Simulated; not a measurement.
## Al_i (8-fold void) in Al2O3 (R-3c), charge +2

Wanted: the geometry of Al_i (8-fold void) at charge +2 in Al2O3 (R-3c), and the states that it brings. We take a cell of 80 host atoms with 1 Al put in.

Program: an electronic-structure code. Level of theory: plane-wave PAW DFT, PBEsol; relaxation and single points of a defect supercell at fixed charge in a uniform background. Results are calculated unless marked as measured.

This is a report of a sequence of runs, with most program output left out.

## (1) Starting point

The cell holds 81 atoms: 33 Al and 48 O. Cell: a = 10.280 Å, b = 10.280 Å, c = 10.280 Å, α = 55.3°, β = 55.3°, γ = 55.3°. It derives from Al2O3 (space group R-3c). Nearest the centre at fractional (0.495, 0.496, 0.009): Al81 at 0.00 Å, Al63 at 1.93 Å, Al12 at 1.93 Å, O47 at 1.93 Å, O10 at 1.93 Å, O59 at 1.98 Å, O28 at 1.99 Å, O75 at 2.04 Å. The cell carries charge +2.

Structure file:

Known beforehand: the electronic dielectric constant, (3.30, 3.30, 3.26), and the static one, (9.72, 9.72, 11.81), computed on the host (DFPT, PBEsol).

The cell's shortest repeat is 9.5 Å.

Spin is on, and the cell's moment is fixed at 1 μB.

## (2) Geometry, PBEsol

Each atom starts 0.05 Å or so off its site in a random direction. Forces are taken at the zone centre alone. The cell holds 2 electrons fewer than the neutral one, with a uniform background that keeps it neutral on the whole. The electron count is odd, so at least one spin is unpaired; this run locks the moment at 1 μB.

qp2_M1.relax/input.yaml

```yaml
crystal:
  lattice:
    - [2.38693371, 1.37809682, 4.33826903]
    - [-2.38693371, 1.37809682, 4.33826903]
    - [0.0, -2.75619364, 4.33826903]
  atoms:
    - { symbol: Al, position: [0.64792089, 0.64792089, 0.64792089] }
    - { symbol: Al, position: [0.85207911, 0.85207911, 0.85207911] }
    - { symbol: Al, position: [0.14792089, 0.14792089, 0.14792089] }
    - { symbol: Al, position: [0.35207911, 0.35207911, 0.35207911] }
    - { symbol: O, position: [0.44414023, 0.05585977, 0.75] }
    - { symbol: O, position: [0.94414023, 0.25, 0.55585977] }
    - { symbol: O, position: [0.05585977, 0.75, 0.44414023] }
    - { symbol: O, position: [0.75, 0.44414023, 0.05585977] }
    - { symbol: O, position: [0.25, 0.55585977, 0.94414023] }
    - { symbol: O, position: [0.55585977, 0.94414023, 0.25] }
  supercell: [2, 2, 2]
  defects:
    - { interstitial: { symbol: Al, position: [0.494839, 0.495925, 0.009237] } }
total_charge: 2
basis:
  ecutwfc: 420
  xc_grid: 2
hamiltonian:
  xc: pbesol
kpoints:
  mp_grid: { grid: [1, 1, 1] }
magnetization:
  spin_polarized: true
  initial_magnetization: 1
  spin_locking: { lock_magnetization: hard }
scf:
  occupations: { method: fixed }
  max_iter: 60
output:
  forces: true
  charged_corrections: { epsilon: [3.3, 3.3, 3.26], static_epsilon: [9.72, 9.72, 11.81] }
relax:
  f_tol: 0.02
  max_steps: 80
  random_displacement: { amplitude: 0.05, seed: 1818 }
checkpoint:
  write: "../qp2_M1.relax.run"
  compress: false
  write_wavefunctions: true
  write_every: 100000
```

The run is started by

```bash
$ dft run input.yaml --threads 4 --pin off --max-ram 6594MiB --backend cpu --events-out ev --progress --plain --runs-dir out
```

Elapsed: 61 s, on 4 threads of Arm Neoverse V2, shared host; peak memory 1.4 GiB.

The steps of the relaxation:

```tsv
step	energy less that of the first step (eV)	largest force component (eV/Å)
1	0.0000	13.8050
2	-5.4156	6.7087
3	-8.4294	1.1128
4	-8.3864	0.8959
5	-8.6514	0.0843
6	-8.6530	0.0103
7	-8.6530	0.0103
```

Relaxation step 4 was tried and not accepted.

The atoms that moved most (Å, from the sites as typed, ahead of the random displacement, the mean shift of all atoms taken out):

```tsv
atom	dx	dy	dz	length
Al12	0.000	-0.001	-0.397	0.397
Al63	0.000	-0.001	0.397	0.397
Al11	0.000	-0.001	-0.202	0.202
Al64	0.000	-0.001	0.202	0.202
O36	0.007	-0.148	0.007	0.148
O75	-0.124	-0.081	-0.007	0.148
O28	0.131	-0.068	-0.007	0.147
O59	-0.131	0.066	0.007	0.147
```

The largest force component ends at 0.0103 eV/Å, within the tolerance of 0.02 eV/Å. The energy fell by 8.65 eV, counted from the randomly displaced start.

Neighbours of Al81 at the end:

```tsv
atom	distance (Å)
O59	1.869
O47	1.869
O75	1.869
O28	1.869
O36	1.869
O10	1.869
Al63	2.322
Al12	2.322
```

## (3) Single point

The relaxed structure is kept and the sampling changed to a 2×2×2 shifted mesh. This run also reports how far each state near the gap is spread, and the spin density at the nuclei.

The sampling is now a 2×2×2 shifted mesh.

qp2_M1.point/input.yaml

```yaml
crystal:
  checkpoint: "../qp2_M1.relax.run"
  host: checkpoint
total_charge: 2
basis:
  ecutwfc: 420
  xc_grid: 2
hamiltonian:
  xc: pbesol
kpoints:
  mp_grid: { grid: [2, 2, 2], shift: [0.5, 0.5, 0.5] }
magnetization:
  spin_polarized: true
  initial_magnetization: 1
  spin_locking: { lock_magnetization: hard }
scf:
  occupations: { method: fermi_dirac, width: 0.01 }
  max_iter: 60
output:
  forces: true
  eigenvalues: true
  charged_corrections:
    epsilon: [3.3, 3.3, 3.26]
    static_epsilon: [9.72, 9.72, 11.81]
    defect_position: [0.494839, 0.495925, 0.009237]
  eigenstates: { localisation: true }
  populations: true
  efg: {}
  band_densities: [{ bands: [v1, v1] }, { bands: [c1, c1] }]
  write_density: true
  write_potential: true
  volumetric_format: npy
  elf: true
checkpoint:
  read: "../qp2_M1.relax.run"
  write: "../qp2_M1.point.run"
  compress: false
  write_wavefunctions: false
  write_every: 100000
```

Wall time 3 min (4 threads); peak memory 4 GiB; 11 min of CPU time.

Under PBEsol at a 2×2×2 shifted mesh the largest force component on this structure is 0.12 eV/Å, so it isn't at rest in these settings.

States next to the filling edge at the first k-point, on the run's own zero (eigenstates.tsv). The participation number counts the atoms that a state is spread over, of 81; bands count from 0.

```tsv
spin	band	energy (eV)	occupation	participation	largest share on	share
down	186	7.493	1.00	33.4	O5	0.07
down	187	7.493	1.00	33.4	O29	0.08
down	188	7.555	1.00	25.2	O76	0.11
down	189	7.555	1.00	25.2	O38	0.10
down	190	7.690	1.00	39.4	O55	0.05
down	191	7.690	1.00	39.4	O49	0.05
down	192	13.947	0.00	78.3	O10	0.02
down	193	15.411	0.00	77.6	O10	0.02
down	194	16.164	0.00	50.6	Al12	0.04
down	195	16.567	0.00	63.9	Al12	0.03
down	196	16.620	0.00	51.1	O75	0.05
up	187	7.480	1.00	33.3	O29	0.08
up	188	7.542	1.00	25.1	O76	0.11
up	189	7.542	1.00	25.0	O38	0.10
up	190	7.677	1.00	39.1	O55	0.05
up	191	7.677	1.00	39.1	O49	0.05
up	192	13.898	1.00	78.0	O10	0.02
up	193	15.361	0.00	77.2	O10	0.02
up	194	16.101	0.00	50.5	Al12	0.04
up	195	16.523	0.00	64.1	Al12	0.03
up	196	16.573	0.00	50.5	O75	0.05
up	197	16.573	0.00	50.5	O59	0.05
```

Valence electrons by atom (Löwdin), nearest atoms first, with the excess over far atoms of the same element, which can also hold differences between inequivalent host sites (the log counts sites from 0):

```tsv
atom	distance from the centre (Å)	electrons	excess
Al81	0.07	1.774	0.050
O10	1.82	6.743	-0.032
O47	1.82	6.743	-0.032
O28	1.86	6.743	-0.032
O59	1.88	6.743	-0.032
O36	1.92	6.743	-0.032
O75	1.92	6.743	-0.032
Al63	2.32	1.751	0.027
```

The atoms' spheres hold 0.46 of the 1 μB, none over 0.02 μB.

Isotropic hyperfine couplings from the contact spin densities (Fermi contact term with core polarisation, no dipolar part), the largest:

```tsv
atom	isotope	distance from the centre (Å)	contact spin density (e/Å³)	A (MHz)
Al81	27Al	0.07	0.751	129.7
Al12	27Al	2.33	0.725	125.2
Al63	27Al	2.32	0.725	125.2
Al24	27Al	2.80	0.609	105.2
Al1	27Al	2.77	0.609	105.2
Al51	27Al	2.89	0.609	105.2
Al44	27Al	2.82	0.609	105.2
Al74	27Al	2.92	0.609	105.2
Al31	27Al	2.88	0.609	105.2
O10	17O	1.82	1.17	-104.7
```

Spin density in the ac plane at fractional y = 0.496, through the centre, with atoms of O and Al within 0.45 Å of it.

Values in units of 1e-2 e/Å³, 13 rows by 16 columns, each cell a mean:
```
0.1 0.1 0.1 0.3 0.2 0.4 0.7 0.6 0.2 0.1 0.2 0.6 0.2 0.3 0.2 0.2
0.1 0.1 0.0 0.8 0.7 0.1 0.4 0.4 0.2 0.2 0.2 1.1 0.3 0.2 0.2 0.1
0.1 0.1 0.1 0.1 0.1 0.0 0.2 0.2 0.1 0.1 0.2 0.1 0.1 0.1 0.2 0.1
0.1 0.1 0.0 0.0 0.1 0.1 0.1 0.1 0.2 0.2 0.1 0.1 0.2 0.2 0.1 0.1
0.1 0.1 0.0 0.3 0.5 0.1 0.1 0.0 0.1 0.2 0.1 0.6 1.2 0.1 0.1 0.1
0.2 0.2 0.2 0.1 0.4 0.1 0.1 0.1 0.1 0.2 0.2 0.1 0.3 0.1 0.1 0.2
0.2 0.2 0.1 0.1 0.1 0.1 0.1 0.2 0.2 0.1 0.1 0.1 0.1 0.1 0.2 0.2
0.1 0.1 0.0 0.6 0.3 0.1 0.2 0.1 0.1 0.1 0.0 0.4 0.2 0.1 0.1 0.2
0.1 0.1 0.1 0.3 0.8 0.1 0.2 0.2 0.1 0.1 0.1 0.1 0.3 0.0 0.1 0.1
0.1 0.1 0.2 0.2 0.1 0.1 0.1 0.2 0.2 0.1 0.1 0.1 0.1 0.1 0.1 0.1
0.1 0.2 0.2 0.0 0.1 0.2 0.2 0.0 0.1 0.3 0.1 0.2 0.2 0.1 0.1 0.0
0.1 0.1 0.3 0.1 1.5 0.9 0.1 0.2 0.3 0.5 0.3 0.2 1.3 0.3 0.0 0.1
0.2 0.1 0.2 0.2 0.2 0.3 0.1 0.2 0.3 0.6 0.4 0.2 0.1 0.1 0.1 0.1
```
Columns run along a (10.3 Å), rows up along c (10.3 Å). Atoms in or near the plane, at fractional coordinates: O at (0.30, 0.12), O at (0.27, 0.62), O at (0.22, 0.37), O at (0.21, 0.88), O at (0.79, 0.12), O at (0.78, 0.63), O at (0.73, 0.38), O at (0.70, 0.88), Al at (0.50, 0.00).

Valence density in the ac plane at fractional y = 0.496, through the centre, with atoms of O and Al within 0.45 Å of it. It is the smooth field of the valence electrons, not physical close to the nuclei.

Ten steps, logarithmic in the rise over the least value, from '0' (0.0 e/Å³) to '9' (5.7 e/Å³), each cell a mean:
```
00145654333332102456653333221
10136897532333322358986421222
32125899742234433246998532233
43213689853234443224677632234
43211356653223443212345432223
33222233332223332222233222233
33223454321233332223554311234
43224677631124443234787531234
44323689963113443224799852123
23222479985211233223589974111
11222346775310012222356764200
00133333454310001234333454210
00135654333221000246654332211
10135887532122210136887531222
32124799853223331125899742233
43212589864223443113688753234
43311246653223343211356643223
33221223332222333222233332223
33222344321233432223454321234
44322467642234543224677631234
44322479974323454324699963123
23222368997432344323579985211
12222236787531133332346875310
00234333455431012344333454310
```
Columns run along a (10.3 Å), rows up along c (10.3 Å). Atoms in or near the plane, at fractional coordinates: O at (0.30, 0.12), O at (0.27, 0.62), O at (0.22, 0.37), O at (0.21, 0.88), O at (0.79, 0.12), O at (0.78, 0.63), O at (0.73, 0.38), O at (0.70, 0.88), Al at (0.50, 0.00).

ELF in the ac plane at fractional y = 0.496, through the centre, with atoms of O and Al within 0.45 Å of it. It is the smooth field of the valence electrons, not physical close to the nuclei.

Ten even steps from '_' (0.01) to '@' (0.83), each cell a mean:
```
____::**@@@@%%++::::----::..______++%%@@@@##==::::--::..__
..__..++@@@@%%@@##--__..----::____==%%@@%%@@@@**..____..::
==..__::%%@@**%%@@%%....==**++==....++%%%%%%@@@@==____==**
##==..__--%%@@%%@@@@==..--****++--....==%%@@@@%%++....--**
++++::____::**%%%%**--....--==++--..____::++##**--......--
::::..____....::--::......::::::::..__......::::..__..::::
--....__::++**++::____..--====::..__..==####++::____::==++
##==....++%%@@@@%%==____--**##**--..--##@@@@@@##--__..==##
%%##--..++@@@@##%%%%==__..==##%%++..::%%@@%%**%%##::__::++
==++::__::##@@%%##@@%%::__..--++==..__==%%@@##%%@@**..__..
__....__..::++%%@@@@@@++..____......__..--**%%@@@@%%--____
____..--++==::::++%%%%++..________::==**==::--**%%##==____
____..++@@@@%%++::::--::..________::##@@@@##==::::::....__
..____==%%@@@@@@%%==____..::::____..**@@@@%%@@##::____..::
==::__..**@@####@@@@==__..++**--..__::%%@@##%%@@##..__--**
##++..__::##@@%%@@@@**....==##**--..__--%%@@%%@@%%--..--**
++++--..__::**%%%%##==....::==++==..____--**%%%%**::....--
::::::..____..::----..__..::::::::..____....::--::__......
--::..__..--====::..____::====--......--****==::____..--==
##++::..::**%%@@##==..__::++####==....**@@@@@@%%==__..==##
%%##--..::##@@@@%%%%++::..==**####--..++@@@@**%%%%==__..++
==++::__..++@@@@##%%@@**....==++++--..::##@@####@@%%::__..
__..........==%%@@@@@@%%--____..::::::..::++%%@@@@@@++____
____..==**++::::++##%%##--______..--++++==::--**%%%%++..__
```
Columns run along a (10.3 Å), rows up along c (10.3 Å). Atoms in or near the plane, at fractional coordinates: O at (0.30, 0.12), O at (0.27, 0.62), O at (0.22, 0.37), O at (0.21, 0.88), O at (0.79, 0.12), O at (0.78, 0.63), O at (0.73, 0.38), O at (0.70, 0.88), Al at (0.50, 0.00).

## (4) One more run at this charge

The first relaxation is repeated from another random start, with a change in its input.

qp2_M1.try2/input.yaml

```yaml
crystal:
  lattice:
    - [2.38693371, 1.37809682, 4.33826903]
    - [-2.38693371, 1.37809682, 4.33826903]
    - [0.0, -2.75619364, 4.33826903]
  atoms:
    - { symbol: Al, position: [0.64792089, 0.64792089, 0.64792089] }
    - { symbol: Al, position: [0.85207911, 0.85207911, 0.85207911] }
    - { symbol: Al, position: [0.14792089, 0.14792089, 0.14792089] }
    - { symbol: Al, position: [0.35207911, 0.35207911, 0.35207911] }
    - { symbol: O, position: [0.44414023, 0.05585977, 0.75] }
    - { symbol: O, position: [0.94414023, 0.25, 0.55585977] }
    - { symbol: O, position: [0.05585977, 0.75, 0.44414023] }
    - { symbol: O, position: [0.75, 0.44414023, 0.05585977] }
    - { symbol: O, position: [0.25, 0.55585977, 0.94414023] }
    - { symbol: O, position: [0.55585977, 0.94414023, 0.25] }
  supercell: [2, 2, 2]
  defects:
    - { interstitial: { symbol: Al, position: [0.494839, 0.495925, 0.009237] } }
total_charge: 2
basis:
  ecutwfc: 420
  xc_grid: 2
hamiltonian:
  xc: pbesol
kpoints:
  mp_grid: { grid: [1, 1, 1] }
magnetization:
  spin_polarized: true
  initial_magnetization: 1
  spin_locking: { lock_magnetization: hard }
scf:
  occupations: { method: fixed }
  max_iter: 60
output:
  forces: true
  charged_corrections:
    epsilon: [3.3, 3.3, 3.26]
    static_epsilon: [9.72, 9.72, 11.81]
    defect_position: [0.494839, 0.495925, 0.009237]
relax:
  f_tol: 0.2
  max_steps: 40
  random_displacement: { amplitude: 0.05, seed: 1918 }
```

The job ended after 46 s (4 threads; peak memory 1.4 GiB; 3 min of CPU time).

The run converged with other settings, drawn as a test and not checked for convergence; the results below rest on the first set.

What was changed: loose forces.

Its energy stands 0.005 eV above that of the sound run.

From the caveats of place-levels on the PBEsol run of this state at a 2×2×2 shifted mesh, each cut to its opening words:

- charge +2 (1 μB): how wide its charge is, is not read beside other atoms or cores, and a band state would take no correction
- charge +2 (1 μB): its displacements don't fall off away from the defect: farther atoms stand 0.03 Å off the host's places
- charge +2 (1 μB): its moments are held at its close (magnetization.spin_locking), by a field of 0.419 eV a Bohr magneton, and its energy and levels are of the state that this [...]

## (5) Summary of results

| Quantity | Value |
| --- | --- |
| charge | +2 |
| total moment | 1.00 μB, locked in the input |
| energy gained in the first finished relaxation of this state as set up | 8.65 eV, from the start as set up |
| largest displacement from the places given at the start | 0.40 Å |
| neighbours of Al81 | O 1.87, O 1.87, O 1.87, O 1.87, O 1.87, O 1.87 Å |
| states at the filling edge | highest filled above lowest empty |

**Reading.** At charge +2 the cell relaxes by 8.65 eV from its start (a figure that depends in part on that start) in its first finished relaxation; after the last one (PBEsol) atoms stand up to 0.40 Å from the places given at the start. place-levels (PBEsol) holds charge +2 at 1 μB, and puts (+3/+2) at 5.85 eV (no change of the lowest state) and (+2/+1) at 6.04 eV (with band filling) (no change of the lowest state) above the valence top, with a gap of 6.03 eV. The energy fell by 8.653 eV from the randomly displaced start; against the sites as typed, Al12 ends farthest off, by 0.40 Å, once the mean shift is taken out. Under PBEsol at a 2×2×2 shifted mesh, the highest filled level lies above the lowest empty one, over k-points or spin channels, under a smearing of 0.01 eV. Under PBEsol the spin or a carrier reads as spread out; as far as it is, those hyperfine couplings shrink as the cell grows and aren't those of a centre alone. What this leaves open: PBEsol makes the gap too small and tends to spread out bound carriers; force components of up to 0.12 eV/Å remain in a run at the final settings.

[Logs are printed without paths, hosts, clocks, repeated set-up lines and the standing remarks that a program may print on its own settings, such as how far it seeks lower states.]

[Hosts, paths, dates, database ids (printed as entryN), source tags and the programs' standing remarks are cut or masked in the printed files.]

[A defect's name tells the site on which it was built; relaxed atoms can leave that site.]

[For some hosts the program warned that the k-mesh of the response run may be too coarse for force constants and the static dielectric constant; such warnings are not shown here.]
